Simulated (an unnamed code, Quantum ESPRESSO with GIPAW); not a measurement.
# SiO2: relaxing the structure ahead of an NMR calculation

Aim: relax the atoms of SiO2 and see how far that moves its NMR shieldings.

Method: DFT, PBEsol, plane-wave PAW (pslibrary 1.0.0 recipes), relaxation, in Quantum ESPRESSO with GIPAW 8.0dev (patched build).

## (1) The structure

It takes space group P6_422 (No. 181, hexagonal). The conventional cell has a = 5.061 Å, b = 5.061 Å, c = 5.541 Å, α = 90.00°, β = 90.00°, γ = 120.00°. Si has 4 O at 1.61 Å nearest. Nearest to O lie 2 Si at 1.61 Å. Farther neighbours and most contacts between anions are not listed.

## (2) Relaxation

The free atoms are relaxed at fixed cell.

File relax.in:

```
&control
  calculation = 'relax'
  prefix = 'x'
  outdir = './tmp/'
  pseudo_dir = './'
  nstep = 50
  forc_conv_thr = 6.0d-04
  etot_conv_thr = 1.0d-05
/
&system
  ibrav = 0
  nat = 9
  ntyp = 2
  ecutwfc = 50
  ecutrho = 330
  nbnd = 24
/
&electrons
  conv_thr = 1.0d-08
  mixing_beta = 0.7
  electron_maxstep = 100
/
&ions
/
ATOMIC_SPECIES
  Si 28.085 Si.pbesol-n-kjpaw_psl.1.0.0-gipaw.UPF
  O 15.999 O.pbesol-n-kjpaw_psl.1.0.0-gipaw.UPF
CELL_PARAMETERS angstrom
  5.06052223 0.00000000 0.00000000
  -2.53026111 4.38254081 0.00000000
  0.00000000 0.00000000 5.54135331
ATOMIC_POSITIONS crystal
  Si 0.50000000 0.00000000 0.00000000
  Si 0.50000000 0.50000000 0.66666667
  Si 0.00000000 0.50000000 0.33333333
  O 0.20860537 0.79139463 0.16666667
  O 0.20860537 0.41721074 0.50000000
  O 0.41721074 0.20860537 0.83333333
  O 0.79139463 0.20860537 0.16666667
  O 0.79139463 0.58278926 0.50000000
  O 0.58278926 0.79139463 0.83333333
K_POINTS automatic
  3 3 3 1 1 1
```

Run with:

```console
mpirun -np 4 pw.x -nk 4 -in relax.in > relax.out
```

The program printed:

```text
using ibrav=0 with symmetry is DISCOURAGED, use correct ibrav instead

     bravais-lattice index     =            0
     lattice parameter (alat)  =       9.5630  a.u.
     unit-cell volume          =     829.3422 (a.u.)^3
     number of atoms/cell      =            9
     number of atomic types    =            2
     number of electrons       =        48.00
     number of Kohn-Sham states=           24
     kinetic-energy cutoff     =      50.0000  Ry
     charge density cutoff     =     330.0000  Ry
     scf convergence threshold =      1.0E-08
     mixing beta               =       0.7000
     number of iterations used =            8  plain     mixing
     energy convergence thresh.=      1.0E-05
     force convergence thresh. =      6.0E-04
     Exchange-correlation= SLA-PW-PSX-PSC
                           (   1   4  10   8   0   0   0)
     nstep                     =           50

     celldm(1)=   9.563001  celldm(2)=   0.000000  celldm(3)=   0.000000
     celldm(4)=   0.000000  celldm(5)=   0.000000  celldm(6)=   0.000000

     crystal axes: (cart. coord. in units of alat)
               a(1) = (   1.000000   0.000000   0.000000 )
               a(2) = (  -0.500000   0.866025   0.000000 )
               a(3) = (   0.000000   0.000000   1.095016 )

     reciprocal axes: (cart. coord. in units 2 pi/alat)
               b(1) = (  1.000000  0.577350 -0.000000 )
               b(2) = (  0.000000  1.154701  0.000000 )
               b(3) = (  0.000000 -0.000000  0.913229 )

     PseudoPot. # 1 for Si read from file:
     ./Si.pbesol-n-kjpaw_psl.1.0.0-gipaw.UPF

     PseudoPot. # 2 for O  read from file:
     ./O.pbesol-n-kjpaw_psl.1.0.0-gipaw.UPF

     atomic species   valence    mass     pseudopotential
     Si                4.00    28.08500     Si( 1.00)
     O                 6.00    15.99900     O ( 1.00)

     12 Sym. Ops. (no inversion) found ( 8 have fractional translation)

   Cartesian axes

     site n.     atom                  positions (alat units)
         1        Si     tau(   1) = (   0.5000000   0.0000000   0.0000000  )
         2        Si     tau(   2) = (   0.2500000   0.4330127   0.7300107  )
         3        Si     tau(   3) = (  -0.2500000   0.4330127   0.3650054  )
         4        O      tau(   4) = (  -0.1870919   0.6853679   0.1825027  )
         5        O      tau(   5) = (   0.0000000   0.3613151   0.5475080  )
         6        O      tau(   6) = (   0.3129081   0.1806575   0.9125134  )
         7        O      tau(   7) = (   0.6870919   0.1806575   0.1825027  )
         8        O      tau(   8) = (   0.5000000   0.5047103   0.5475080  )
         9        O      tau(   9) = (   0.1870919   0.6853679   0.9125134  )

     number of k points=     8
                       cart. coord. in units 2pi/alat
        k(    1) = (   0.1666667   0.2886751   0.1522048), wk =   0.2962963
        k(    2) = (   0.1666667   0.2886751  -0.4566143), wk =   0.1481481
        k(    3) = (   0.1666667  -0.4811252   0.1522048), wk =   0.5925926
        k(    4) = (   0.1666667  -0.4811252  -0.4566143), wk =   0.2962963
        k(    5) = (   0.1666667  -0.0962250   0.1522048), wk =   0.2962963
        k(    6) = (   0.1666667  -0.0962250  -0.4566143), wk =   0.1481481
        k(    7) = (  -0.5000000  -0.8660254   0.1522048), wk =   0.1481481
        k(    8) = (  -0.5000000  -0.8660254  -0.4566143), wk =   0.0740741

     Dense  grid:    83797 G-vectors     FFT dimensions: (  60,  60,  72)

     Smooth grid:    39575 G-vectors     FFT dimensions: (  45,  45,  48)

     Check: negative core charge=   -0.000003

     Initial potential from superposition of free atoms

     starting charge      47.9984, renormalised to      48.0000
     Starting wfcs are   36 randomized atomic wfcs

     Self-consistent Calculation

     iteration #  1     ecut=    50.00 Ry     beta= 0.70
     Davidson diagonalization with overlap
     ethr =  1.00E-02,  avg # of iterations =  2.0

     total energy              =    -382.87693756 Ry
     estimated scf accuracy    <       2.83943005 Ry

     iteration #  2     ecut=    50.00 Ry     beta= 0.70
     Davidson diagonalization with overlap
     ethr =  5.92E-03,  avg # of iterations =  6.2

     total energy              =    -384.65733770 Ry
     estimated scf accuracy    <       1.15459474 Ry

     iteration #  3     ecut=    50.00 Ry     beta= 0.70
     Davidson diagonalization with overlap
     ethr =  2.41E-03,  avg # of iterations =  2.0

     total energy              =    -384.60176548 Ry
     estimated scf accuracy    <       0.31784919 Ry

     iteration #  4     ecut=    50.00 Ry     beta= 0.70
     Davidson diagonalization with overlap
     ethr =  6.62E-04,  avg # of iterations =  6.0

     total energy              =    -384.83074414 Ry
     estimated scf accuracy    <       0.11288317 Ry

     iteration #  5     ecut=    50.00 Ry     beta= 0.70
     Davidson diagonalization with overlap
     ethr =  2.35E-04,  avg # of iterations =  5.5

     total energy              =    -384.88092712 Ry
     estimated scf accuracy    <       0.02826106 Ry

     iteration #  6     ecut=    50.00 Ry     beta= 0.70
     Davidson diagonalization with overlap
     ethr =  5.89E-05,  avg # of iterations =  4.1

     total energy              =    -384.87908590 Ry
[...]
total all-electron energy =     -2638.206061 Ry
[...]
The total energy is the sum of the following terms:
     one-electron contribution =    -117.07652310 Ry
     hartree contribution      =      84.24447381 Ry
     xc contribution           =     -63.66180128 Ry
     ewald contribution        =    -129.71336897 Ry
     one-center paw contrib.   =    -158.67861265 Ry

     convergence has been achieved in  11 iterations

     Forces acting on atoms (cartesian axes, Ry/au):

[...]
Total force =     0.003026     Total SCF correction =     0.000009
     Energy error            =      1.4E-04 Ry
     Gradient error          =      1.2E-03 Ry/Bohr

     number of scf cycles    =   4
     number of bfgs steps    =   3

     energy             old  =    -384.8856892820 Ry
     energy             new  =    -384.8858321928 Ry

     CASE: energy            _new < energy            _old

     new trust radius        =       0.0057433098 bohr
     new conv_thr            =       0.0000000002 Ry

ATOMIC_POSITIONS (crystal)
[...]
XML data file
     NEW-OLD atomic charge density approx. for the potential

     Check: negative core charge=   -0.000003

     Self-consistent Calculation

[...]
Threshold (ethr) on eigenvalues was too large:
     Diagonalizing with lowered threshold

[...]
total energy              =    -384.88585338 Ry
[...]
total energy              =    -384.88585338 Ry
[...]
iteration #  7     ecut=    50.00 Ry     beta= 0.70
[...]
total energy              =    -384.88585338 Ry
     estimated scf accuracy    <          3.6E-10 Ry

     iteration #  8     ecut=    50.00 Ry     beta= 0.70
     Davidson diagonalization with overlap
     ethr =  7.42E-13,  avg # of iterations =  8.1

     total energy              =    -384.88585338 Ry
     estimated scf accuracy    <          1.8E-09 Ry

     iteration #  9     ecut=    50.00 Ry     beta= 0.70
     Davidson diagonalization with overlap
     ethr =  7.42E-13,  avg # of iterations =  3.4

     total energy              =    -384.88585338 Ry
     estimated scf accuracy    <          3.0E-10 Ry

     iteration # 10     ecut=    50.00 Ry     beta= 0.70
     Davidson diagonalization with overlap
     ethr =  6.15E-13,  avg # of iterations =  3.6

     End of self-consistent calculation
     [one-electron energies left out]

!    total energy              =    -384.88585338 Ry
     total all-electron energy =     -2638.206082 Ry
     estimated scf accuracy    <          4.2E-11 Ry

     The total energy is the sum of the following terms:
     one-electron contribution =    -116.87713930 Ry
     hartree contribution      =      84.14674245 Ry
     xc contribution           =     -63.65373749 Ry
     ewald contribution        =    -129.82336208 Ry
     one-center paw contrib.   =    -158.67835695 Ry

     convergence has been achieved in  10 iterations

     Forces acting on atoms (cartesian axes, Ry/au):

[...]
Total force =     0.000029     Total SCF correction =     0.000029
     SCF correction compared to forces is large: reduce conv_thr to get better values
     Energy error            =      2.1E-05 Ry
     Gradient error          =      1.2E-05 Ry/Bohr

     number of scf cycles    =   5
     number of bfgs steps    =   4

     energy             old  =    -384.8858321928 Ry
     energy             new  =    -384.8858533775 Ry

     CASE: energy            _new < energy            _old

     small trust_radius: resetting bfgs history

     new trust radius        =       0.0000120138 bohr
     new conv_thr            =            1.0E-10 Ry

ATOMIC_POSITIONS (crystal)
[...]
XML data file
     NEW-OLD atomic charge density approx. for the potential

     Check: negative core charge=   -0.000003

     Self-consistent Calculation

     iteration #  1     ecut=    50.00 Ry     beta= 0.70
     Davidson diagonalization with overlap
     ethr =  1.00E-06,  avg # of iterations =  1.0

     Threshold (ethr) on eigenvalues was too large:
     Diagonalizing with lowered threshold

     Davidson diagonalization with overlap
     ethr =  1.32E-13,  avg # of iterations =  7.9

     End of self-consistent calculation
     [one-electron energies left out]

!    total energy              =    -384.88585338 Ry
     total all-electron energy =     -2638.206082 Ry
     estimated scf accuracy    <          4.4E-11 Ry

     The total energy is the sum of the following terms:
     one-electron contribution =    -116.87747947 Ry
     hartree contribution      =      84.14684886 Ry
     xc contribution           =     -63.65373403 Ry
     ewald contribution        =    -129.82313212 Ry
     one-center paw contrib.   =    -158.67835662 Ry

     convergence has been achieved in   1 iterations

     Forces acting on atoms (cartesian axes, Ry/au):

[...]
atom    5 type  2   force =    -0.00000000   -0.00000117    0.00000000
     atom    6 type  2   force =    -0.00000101   -0.00000058    0.00000000
     atom    7 type  2   force =     0.00000101   -0.00000058    0.00000000
     atom    8 type  2   force =     0.00000000    0.00000117    0.00000000
     atom    9 type  2   force =     0.00000101    0.00000058    0.00000000

     Total force =     0.000003     Total SCF correction =     0.000023
     SCF correction compared to forces is large: reduce conv_thr to get better values
     Energy error            =      1.6E-10 Ry
     Gradient error          =      1.2E-06 Ry/Bohr

     bfgs converged in   6 scf cycles and   5 bfgs steps
     (criteria: energy <  1.0E-05 Ry, force <  6.0E-04 Ry/Bohr)

     End of BFGS Geometry Optimization

     Final energy             =    -384.8858533777 Ry

     File ./tmp/x.bfgs deleted, as requested
Begin final coordinates

ATOMIC_POSITIONS (crystal)
[...]
O                0.2068554961        0.4137109922        0.5000000000
O                0.4137109922        0.2068554961        0.8333333300
O                0.7931445039        0.2068554961        0.1666666700
O                0.7931445039        0.5862890078        0.5000000000
O                0.5862890078        0.7931445039        0.8333333300
End final coordinates

     XML data file, charge density, pseudopotentials, collected wavefunctions

   JOB DONE.
```

It took 1.8 min on 4 MPI ranks of Intel Xeon Platinum 8488C (Sapphire Rapids), shared host; peak memory 0.72 GiB; 7.2 min of CPU time.

Relaxation path:

```
step  energy less that of the first step (eV)  largest force (eV/Å)
   1                                   0.0000                0.1594
   2                                  -0.0028                0.1249
   3                                  -0.0051                0.0883
   4                                  -0.0071                0.0318
   5                                  -0.0073                0.0003
   6                                  -0.0073                0.0000
```

The atoms that moved most (Å):

| atom | dx | dy | dz | length |
| --- | --- | --- | --- | --- |
| O9 | 0.013 | 0.008 | 0.000 | 0.015 |
| O4 | -0.013 | 0.008 | 0.000 | 0.015 |
| O7 | 0.013 | -0.008 | 0.000 | 0.015 |
| O6 | -0.013 | -0.008 | 0.000 | 0.015 |
| O8 | 0.000 | 0.015 | 0.000 | 0.015 |
| O5 | 0.000 | -0.015 | 0.000 | 0.015 |

Final coordinates:

```cif
data_structure
_symmetry_space_group_name_H-M 'P 1'
_symmetry_Int_Tables_number 1
_cell_length_a 5.0605
_cell_length_b 5.0605
_cell_length_c 5.5414
_cell_angle_alpha 90.000
_cell_angle_beta 90.000
_cell_angle_gamma 120.000
_cell_volume 122.90
loop_
_atom_site_label
_atom_site_type_symbol
_atom_site_fract_x
_atom_site_fract_y
_atom_site_fract_z
_atom_site_occupancy
Si1 Si 0.50000 0.00000 0.00000 1
Si2 Si 0.50000 0.50000 0.66667 1
Si3 Si 0.00000 0.50000 0.33333 1
O4 O 0.20686 0.79314 0.16667 1
O5 O 0.20686 0.41371 0.50000 1
O6 O 0.41371 0.20686 0.83333 1
O7 O 0.79314 0.20686 0.16667 1
O8 O 0.79314 0.58629 0.50000 1
O9 O 0.58629 0.79314 0.83333 1
```

The relaxation ends 0.8 meV an atom lower, with a largest force of 3.0e-5 eV/Å.

## (3) Shieldings on the relaxed structure

The current that a uniform magnetic field induces gives the shielding at each nucleus.

pw.x and gipaw.x (a patched development version of Quantum ESPRESSO), PBEsol, 55 Ry, mesh 4×4×3.

File nmr.in:

```
&inputgipaw
  job = 'nmr'
  prefix = 'x'
  tmp_dir = './tmp/'
  restart_mode = 'from_scratch'
  verbosity = 'low'
  q_gipaw = 0.01
  spline_ps = .true.
  conv_threshold = 1.0d-11
  use_nmr_macroscopic_shape = .false.
  pawproj(1) = .true.
  pawproj(2) = .true.
/
```

Run with:

```console
mpirun -np 4 gipaw.x -in nmr.in > nmr.out
```

The program printed:

```text
[banner, memory and clock lines left out]
[a note of our patched build left out]

     Parallelizing q-star over 1 images

     IMPORTANT: XC functional enforced from input :
     Exchange-correlation= PBESOL
                           (   1   4  10   8   0   0   0)
     Any further DFT definition will be discarded
     Please, verify this is what you really want

     Check: negative core charge=   -0.000003
[...]
WARNING: some symmetry operations do not permute x, y and z, so the susceptibility and the shape term are
     wrong: all shieldings move alike (in wurtzite BN nosym gave 13 and 6 ppm more at 3 and 6 points an axis).
     Run pw.x with nosym, and raise the mesh until the susceptibility stays

     alpha_pv=     38.4055 eV

     spline_ps is .false., expect some extrapolation errors

     q-space interpolation up to    66.00 Rydberg

     GIPAW job: nmr
     NMR macroscopic correction: no
[...]
Computing the magnetic susceptibility     isolve=0    ethr=  0.1000E-10
     Starting from scratch
[...]
Total NMR chemical shifts in ppm: ---------------------------------------
     (adopting the Simpson convention for anisotropy and asymmetry)-----------

     Atom  1  Si  pos: (  0.500000  0.000000  0.000000)  Total sigma:         437.58
[...]
Si      1    anisotropy:      3.96    eta:    0.6689
[...]
Atom  2  Si  pos: (  0.250000  0.433013  0.730011)  Total sigma:         437.58
[...]
Atom  3  Si  pos: ( -0.250000  0.433013  0.365005)  Total sigma:         437.58
[...]
Atom  4  O   pos: ( -0.189717  0.686883  0.182503)  Total sigma:         209.34
[...]
O       4    anisotropy:     84.23    eta:    0.0251
[...]
Atom  5  O   pos: (  0.000000  0.358284  0.547508)  Total sigma:         209.34
[...]
Atom  6  O   pos: (  0.310283  0.179142  0.912513)  Total sigma:         209.34
[...]
Atom  7  O   pos: (  0.689717  0.179142  0.182503)  Total sigma:         209.34
[...]
Atom  8  O   pos: (  0.500000  0.507741  0.547508)  Total sigma:         209.34
[...]
Atom  9  O   pos: (  0.189717  0.686883  0.912513)  Total sigma:         209.34
[...]
```

It took 3.6 min on 4 MPI ranks; peak memory 0.49 GiB.

Before and after:

| site | atom no. | mean bond before (Å) | after (Å) | σ_iso before (ppm) | after (ppm) |
| --- | --- | --- | --- | --- | --- |
| Si | 1 | 1.608 | 1.611 | 438.7 | 437.6 |
| O | 4 | 1.608 | 1.611 | 210.5 | 209.3 |

## (4) Results

```
σ_iso of Si : 437.6 ppm
σ_iso of O  : 209.3 ppm
```

What this shows: The largest change of shielding is -1.2 ppm, on O. The largest move of an atom is 0.015 Å in the cell's frame. In PBE checks against another PAW code, field gradients made this way came out 2 to 6 % larger on O (three silicas and corundum) and 10 % smaller on Al (corundum alone). This build of gipaw.x prints that it is not audited and that its numbers are no references by themselves. The session's other runs are not shown; 0 of its 14 runs failed.

[Banner, clock, file and message-heading lines were taken out of the pw.x and gipaw.x logs.]

[Logs are printed without paths, hosts, clocks, repeated set-up lines and the standing remarks that a program may print on its own settings, such as how far it seeks lower states.]

[Hosts, paths, dates, database ids (printed as entryN), source tags and the programs' standing remarks are cut or masked in the printed files.]
